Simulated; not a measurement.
# Bands by layer and vacuum level of the (111) face of bcc Rb (12-atom slab), part 3 of 3

How far below the vacuum do the levels of the (111) face of bcc Rb (12-atom slab) lie, and where along the normal do they sit?

DFT, PBEsol, plane-wave PAW, default files, scalar-relativistic.

So far. Step 2 (The crystal that the slab is cut from): At the Fermi level the DOS is 0.90 states/eV a cell, and on the broadened curves Rb 5s holds 91 % of the total there.

The database entry behind the starting cell lists a temperature near 78 K, so it need not match the best structure at ambient conditions.

## (4) Bands by layer (continued)

The DOS has structure finer than the step of the table below, so its rows give means over 1 eV, whole bins alone (the curve runs from -30.0 to 3.73 eV). Peaks (eV: height): total -28.9: 65.0, -13.0: 187, 2.6: 31.3; Rb 4p -13.0: 187; Rb 5s -0.5: 9.00, 0.0: 11.8; Rb 5p* 1.3: 26.2, 1.8: 26.9, 2.6: 30.6; Rb 4s -28.9: 64.7.

* holds the states left over by the projection beside any projected weight of its own. The DOS by E, zero at the Fermi level; means over each step; values in states/eV/cell:

| E (eV) | total | Rb 4p | Rb 5s | Rb 5p* | Rb 4s |
| --- | --- | --- | --- | --- | --- |
| -29 | 23.9 | 3.6e-4 | 0.105 | 0 | 23.8 |
| -28 | 0.0613 | 0 | 3.0e-4 | 0 | 0.0610 |
| -27 | 0 | 0 | 0 | 0 | 0 |
| -26 | 0 | 0 | 0 | 0 | 0 |
| -25 | 0 | 0 | 0 | 0 | 0 |
| -24 | 0 | 0 | 0 | 0 | 0 |
| -23 | 0 | 0 | 0 | 0 | 0 |
| -22 | 0 | 0 | 0 | 0 | 0 |
| -21 | 0 | 0 | 0 | 0 | 0 |
| -20 | 0 | 0 | 0 | 0 | 0 |
| -19 | 0 | 0 | 0 | 0 | 0 |
| -18 | 0 | 0 | 0 | 0 | 0 |
| -17 | 0 | 0 | 0 | 0 | 0 |
| -16 | 0 | 0 | 0 | 0 | 0 |
| -15 | 0 | 0 | 0 | 0 | 0 |
| -14 | 0.723 | 0.722 | 0.00152 | 0 | 0 |
| -13 | 71.3 | 71.1 | 0.200 | 0 | 0 |
| -12 | 0.0209 | 0.0209 | 3.4e-5 | 0 | 0 |
| -11 | 0 | 0 | 0 | 0 | 0 |
| -10 | 0 | 0 | 0 | 0 | 0 |
| -9 | 0 | 0 | 0 | 0 | 0 |
| -8 | 0 | 0 | 0 | 0 | 0 |
| -7 | 0 | 0 | 0 | 0 | 0 |
| -6 | 0 | 0 | 0 | 0 | 0 |
| -5 | 0 | 0 | 0 | 0 | 0 |
| -4 | 0 | 0 | 0 | 0 | 0 |
| -3 | 0 | 0 | 0 | 0 | 0 |
| -2 | 1.22 | 0 | 1.21 | 0.0134 | 0 |
| -1 | 6.05 | 0 | 5.88 | 0.167 | 0 |
| 0 | 11.0 | 0 | 9.67 | 1.34 | 0 |
| 1 | 20.2 | 0 | 4.01 | 16.2 | 0 |
| 2 | 25.7 | 0 | 0.999 | 24.7 | 0 |
| 3 | 28.3 | 0 | 0.662 | 27.6 | 0 |

This run's widths, added to any smearing of the DOS itself: Gaussian 0.1 eV, Lorentzian 0.2 eV plus 0.03 an eV of depth. The intensity by binding energy, zero at the Fermi level; values in % of the maximum within 13 eV:

| binding energy (eV) | 21.2 eV | 40.8 eV | 1486.7 eV | 8047.8 eV | 9251.7 eV |
| --- | --- | --- | --- | --- | --- |
| 0 | 66.9 | 0.370 | 0.552 | 1.18 | 1.29 |
| 2 | 11.4 | 0.154 | 0.203 | 0.356 | 0.383 |
| 4 | 0.539 | 0.165 | 0.153 | 0.174 | 0.178 |
| 6 | 0.196 | 0.266 | 0.241 | 0.261 | 0.264 |
| 8 | 0.101 | 0.511 | 0.459 | 0.479 | 0.483 |
| 10 | 0.0620 | 1.37 | 1.24 | 1.26 | 1.26 |
| 12 | - | 10.4 | 10.6 | 10.7 | 10.7 |
| 14 | - | 19.1 | 12.2 | 11.8 | 11.7 |
| 16 | - | 1.67 | 1.31 | 1.34 | 1.35 |
| 18 | - | 0.580 | 0.515 | 0.593 | 0.608 |
| 20 | - | 0.297 | 0.325 | 0.451 | 0.474 |
| 22 | - | 0.188 | 0.296 | 0.511 | 0.548 |
| 24 | - | 0.145 | 0.403 | 0.829 | 0.903 |
| 26 | - | 0.165 | 0.932 | 2.13 | 2.33 |
| 28 | - | 0.661 | 7.02 | 16.8 | 18.5 |

Maxima picked by a test of local sharpness, so broad peaks and shoulders can be missing; peaks within 0.45 eV of a curve's cut are left out. Valence peaks, by row:

| photon energy (eV) | binding energy (eV) | height (% of the maximum within 13 eV) | main shell | its share (%) |
| --- | --- | --- | --- | --- |
| 21.2 | 0.45 | 100 | Rb 5s | 89.05 |
| 21.2 | 0.15 | 97.38 | Rb 5s | 83.34 |
| 40.8 | 13.15 | 115.1 | Rb 4p | 99.99 |
| 1487 | 28.9 | 24.28 | Rb 4s | 99.79 |
| 1487 | 13 | 100.8 | Rb 4p | 99.95 |
| 8048 | 28.9 | 57.7 | Rb 4s | 99.9 |
| 8048 | 13 | 100.3 | Rb 4p | 99.89 |
| 9252 | 28.9 | 63.5 | Rb 4s | 99.91 |
| 9252 | 13 | 100.3 | Rb 4p | 99.88 |

The planar mean, electrostatic potential oscillates, so the rows of the table below give means over windows of 1.57 Å about each position, cut where the curve ends. Its maxima inside the range that stand out by 2 % of the span (Å: eV): 7.6: -1.04, 9.0: -1.11, 10.6: 0.293, 12.3: -0.627, 13.8: -0.258, 15.4: -0.230, 17.0: -0.258, 18.5: -0.627, 20.2: 0.293, 21.8: -1.11, 23.2: -1.04. Its minima: 6.8: -2.82, 8.3: -3.04, 9.6: -2.75, 11.5: -2.67, 13.0: -2.77, 14.5: -2.69, 16.3: -2.69, 17.8: -2.77, 19.2: -2.67, 21.2: -2.75, 22.5: -3.04, 24.0: -2.82.

From the Fermi level. The planar mean, electrostatic potential by z; means over each step:

| z (Å) | planar mean, electrostatic potential (eV) |
| --- | --- |
| 0.79 | 2.12 |
| 2.35 | 2.11 |
| 3.92 | 2.06 |
| 5.49 | 1.35 |
| 7.06 | -1.80 |
| 8.63 | -2.11 |
| 10.20 | -1.06 |
| 11.77 | -1.63 |
| 13.34 | -1.51 |
| 14.91 | -1.48 |
| 16.48 | -1.49 |
| 18.05 | -1.66 |
| 19.62 | -1.28 |
| 21.19 | -1.65 |
| 22.76 | -2.02 |
| 24.33 | -1.01 |
| 25.90 | 1.84 |
| 27.47 | 2.09 |
| 29.04 | 2.12 |
| 30.61 | 2.12 |

Recipe: projected DOS times atomic cross section and asymmetry factor (unpolarised light, 45° from the beam), occupied states only, Fermi edge at 77 K, a Lorentzian width of 0.2 eV growing by 0.03 eV per eV of binding energy, and a resolution of 0.1 eV. Each atom is damped by exp[−depth/(λ cos θ)], θ = 60° from the normal, λ from the universal curve. Curves are cut 10 eV under the photon energy, above any shell that the free atom's threshold puts out of reach, or at the lower edge of the window: 11.2 eV at 21.2 eV, 30 eV at 40.8 eV, 30 eV at 1486.7 eV, 30 eV at 8047.8 eV and 30 eV at 9251.7 eV. A star in tables and legends marks shells that hold the states left over by the projection (0.3 % of the filled ones), a stand-in for orbitals that the files don't project on. Matrix elements of the solid and inelastic losses aren't modelled, nor non-dipole terms, which matter above 3 keV.

How the area divides among the shells (%):

| shell | 21.2 eV | 40.8 eV | 1486.7 eV | 8047.8 eV | 9251.7 eV |
| --- | --- | --- | --- | --- | --- |
| Rb 4s | 0.0 | 2.6 | 24.2 | 43.2 | 45.5 |
| Rb 5s | 89.8 | 0.5 | 0.7 | 1.3 | 1.4 |
| Rb 4p | 0.0 | 96.9 | 75.0 | 55.5 | 53.1 |
| Rb 5p* | 10.2 | 0.0 | 0.0 | 0.0 | 0.0 |

Cross sections used, in Mb an electron:

| shell | 21.2 eV | 40.8 eV | 1486.7 eV | 8047.8 eV | 9251.7 eV |
| --- | --- | --- | --- | --- | --- |
| Rb 4s | - | 0.043 | 0.0017 | 5.6e-5 | 4.1e-5 |
| Rb 5s | 0.019 | 0.013 | 9.0e-5 | 2.9e-6 | 2.1e-6 |
| Rb 4p | - | 0.44 | 0.0014 | 1.8e-5 | 1.2e-5 |
| Rb 5p* | 0.049 | 0.0066 | 3.9e-5 | 5.0e-7 | 3.3e-7 |

Regions along c: top from 21.9 to 28.0 Å, middle from 13.3 to 17.5 Å.

States with weight above 0.08 nearest the zero at K of the zone, within the window kept, -2.0 to 4.0 eV (levels that the program groups as degenerate share a row):

| E (eV) | weight, total | weight, top | weight, middle |
| --- | --- | --- | --- |
| -0.72 | 1.00 | 0.06 | 0.35 |
| -0.72 | 2.00 | 0.14 | 0.67 |
| -0.50 | 1.00 | 0.17 | 0.04 |
| -0.48 | 2.00 | 0.34 | 0.12 |
| -0.11 | 1.00 | 0.24 | 0.30 |
| -0.10 | 2.00 | 0.46 | 0.59 |
| 0.34 | 1.00 | 0.21 | 0.17 |
| 0.38 | 2.00 | 0.45 | 0.31 |
| 0.89 | 2.00 | 0.52 | 0.29 |
| 1.02 | 1.00 | 0.23 | 0.18 |

States with weight above 0.08 nearest the zero at Γ of the zone, within the window kept, -2.0 to 4.0 eV (levels that the program groups as degenerate share a row):

| E (eV) | weight, total | weight, top | weight, middle |
| --- | --- | --- | --- |
| -1.26 | 1.00 | 0.25 | 0.30 |
| -0.67 | 1.00 | 0.24 | 0.13 |
| -0.02 | 1.00 | 0.22 | 0.18 |
| 0.59 | 1.00 | 0.24 | 0.16 |
| 1.07 | 1.00 | 0.22 | 0.13 |
| 1.09 | 2.00 | 0.18 | 0.49 |
| 1.12 | 2.00 | 0.24 | 0.43 |
| 1.13 | 2.00 | 0.12 | 0.34 |
| 1.20 | 2.00 | 0.05 | 0.71 |
| 1.22 | 2.00 | 0.30 | 0.64 |

The largest force component on a free atom is 0.003 eV/Å, so the atoms are at rest for these settings too. At the Fermi level the DOS is 12.93 states/eV a cell, and on the broadened curves Rb 5s holds 90 % of the total there.

## (5) What came out

* work function: 2.12 eV

In words: The Fermi level of the (111) face of bcc Rb (12-atom slab) lies 2.12 eV below the vacuum. Only the strongest levels a point were stored, too few to count surface states. At 21.2 eV the valence spectrum has its highest listed peaks within 10.8 eV at 0.1 eV (Rb 5s) and 0.5 eV (Rb 5s). The shell named is the one with most of the intensity, cross sections included, not always the one with most states there. In the main run, from 1486.7 eV towards hard X-rays the Rb 4s share grows by 21 points, as its cross section falls more slowly with photon energy than those of the shells it gains on.

Measured cost of the runs behind these results (PBEsol, Rb, cutoff 420 eV), all on 4 threads of Arm Neoverse V1, shared host:

| run | atoms | k-mesh | dense mesh | wall time |
| --- | --- | --- | --- | --- |
| SCF, fields at the nuclei and DOS | 1 | 10×10×10 | 14×14×14 | 3.1 s |
| relaxation of atoms | 12 | 6×6×1 | – | 65 s |
| SCF, states at listed k-points, fields at the nuclei and DOS | 12 | 6×6×1 | – | 3.7 min |

[Hosts, paths, dates, database ids (printed as entryN), source tags and the programs' standing remarks are cut or masked in the printed files.]

[Maps of the electrostatic potential energy from the program leave out the sawtooth potential of an applied field or a dipole correction, so their vacuum need not be flat; work functions include it.]
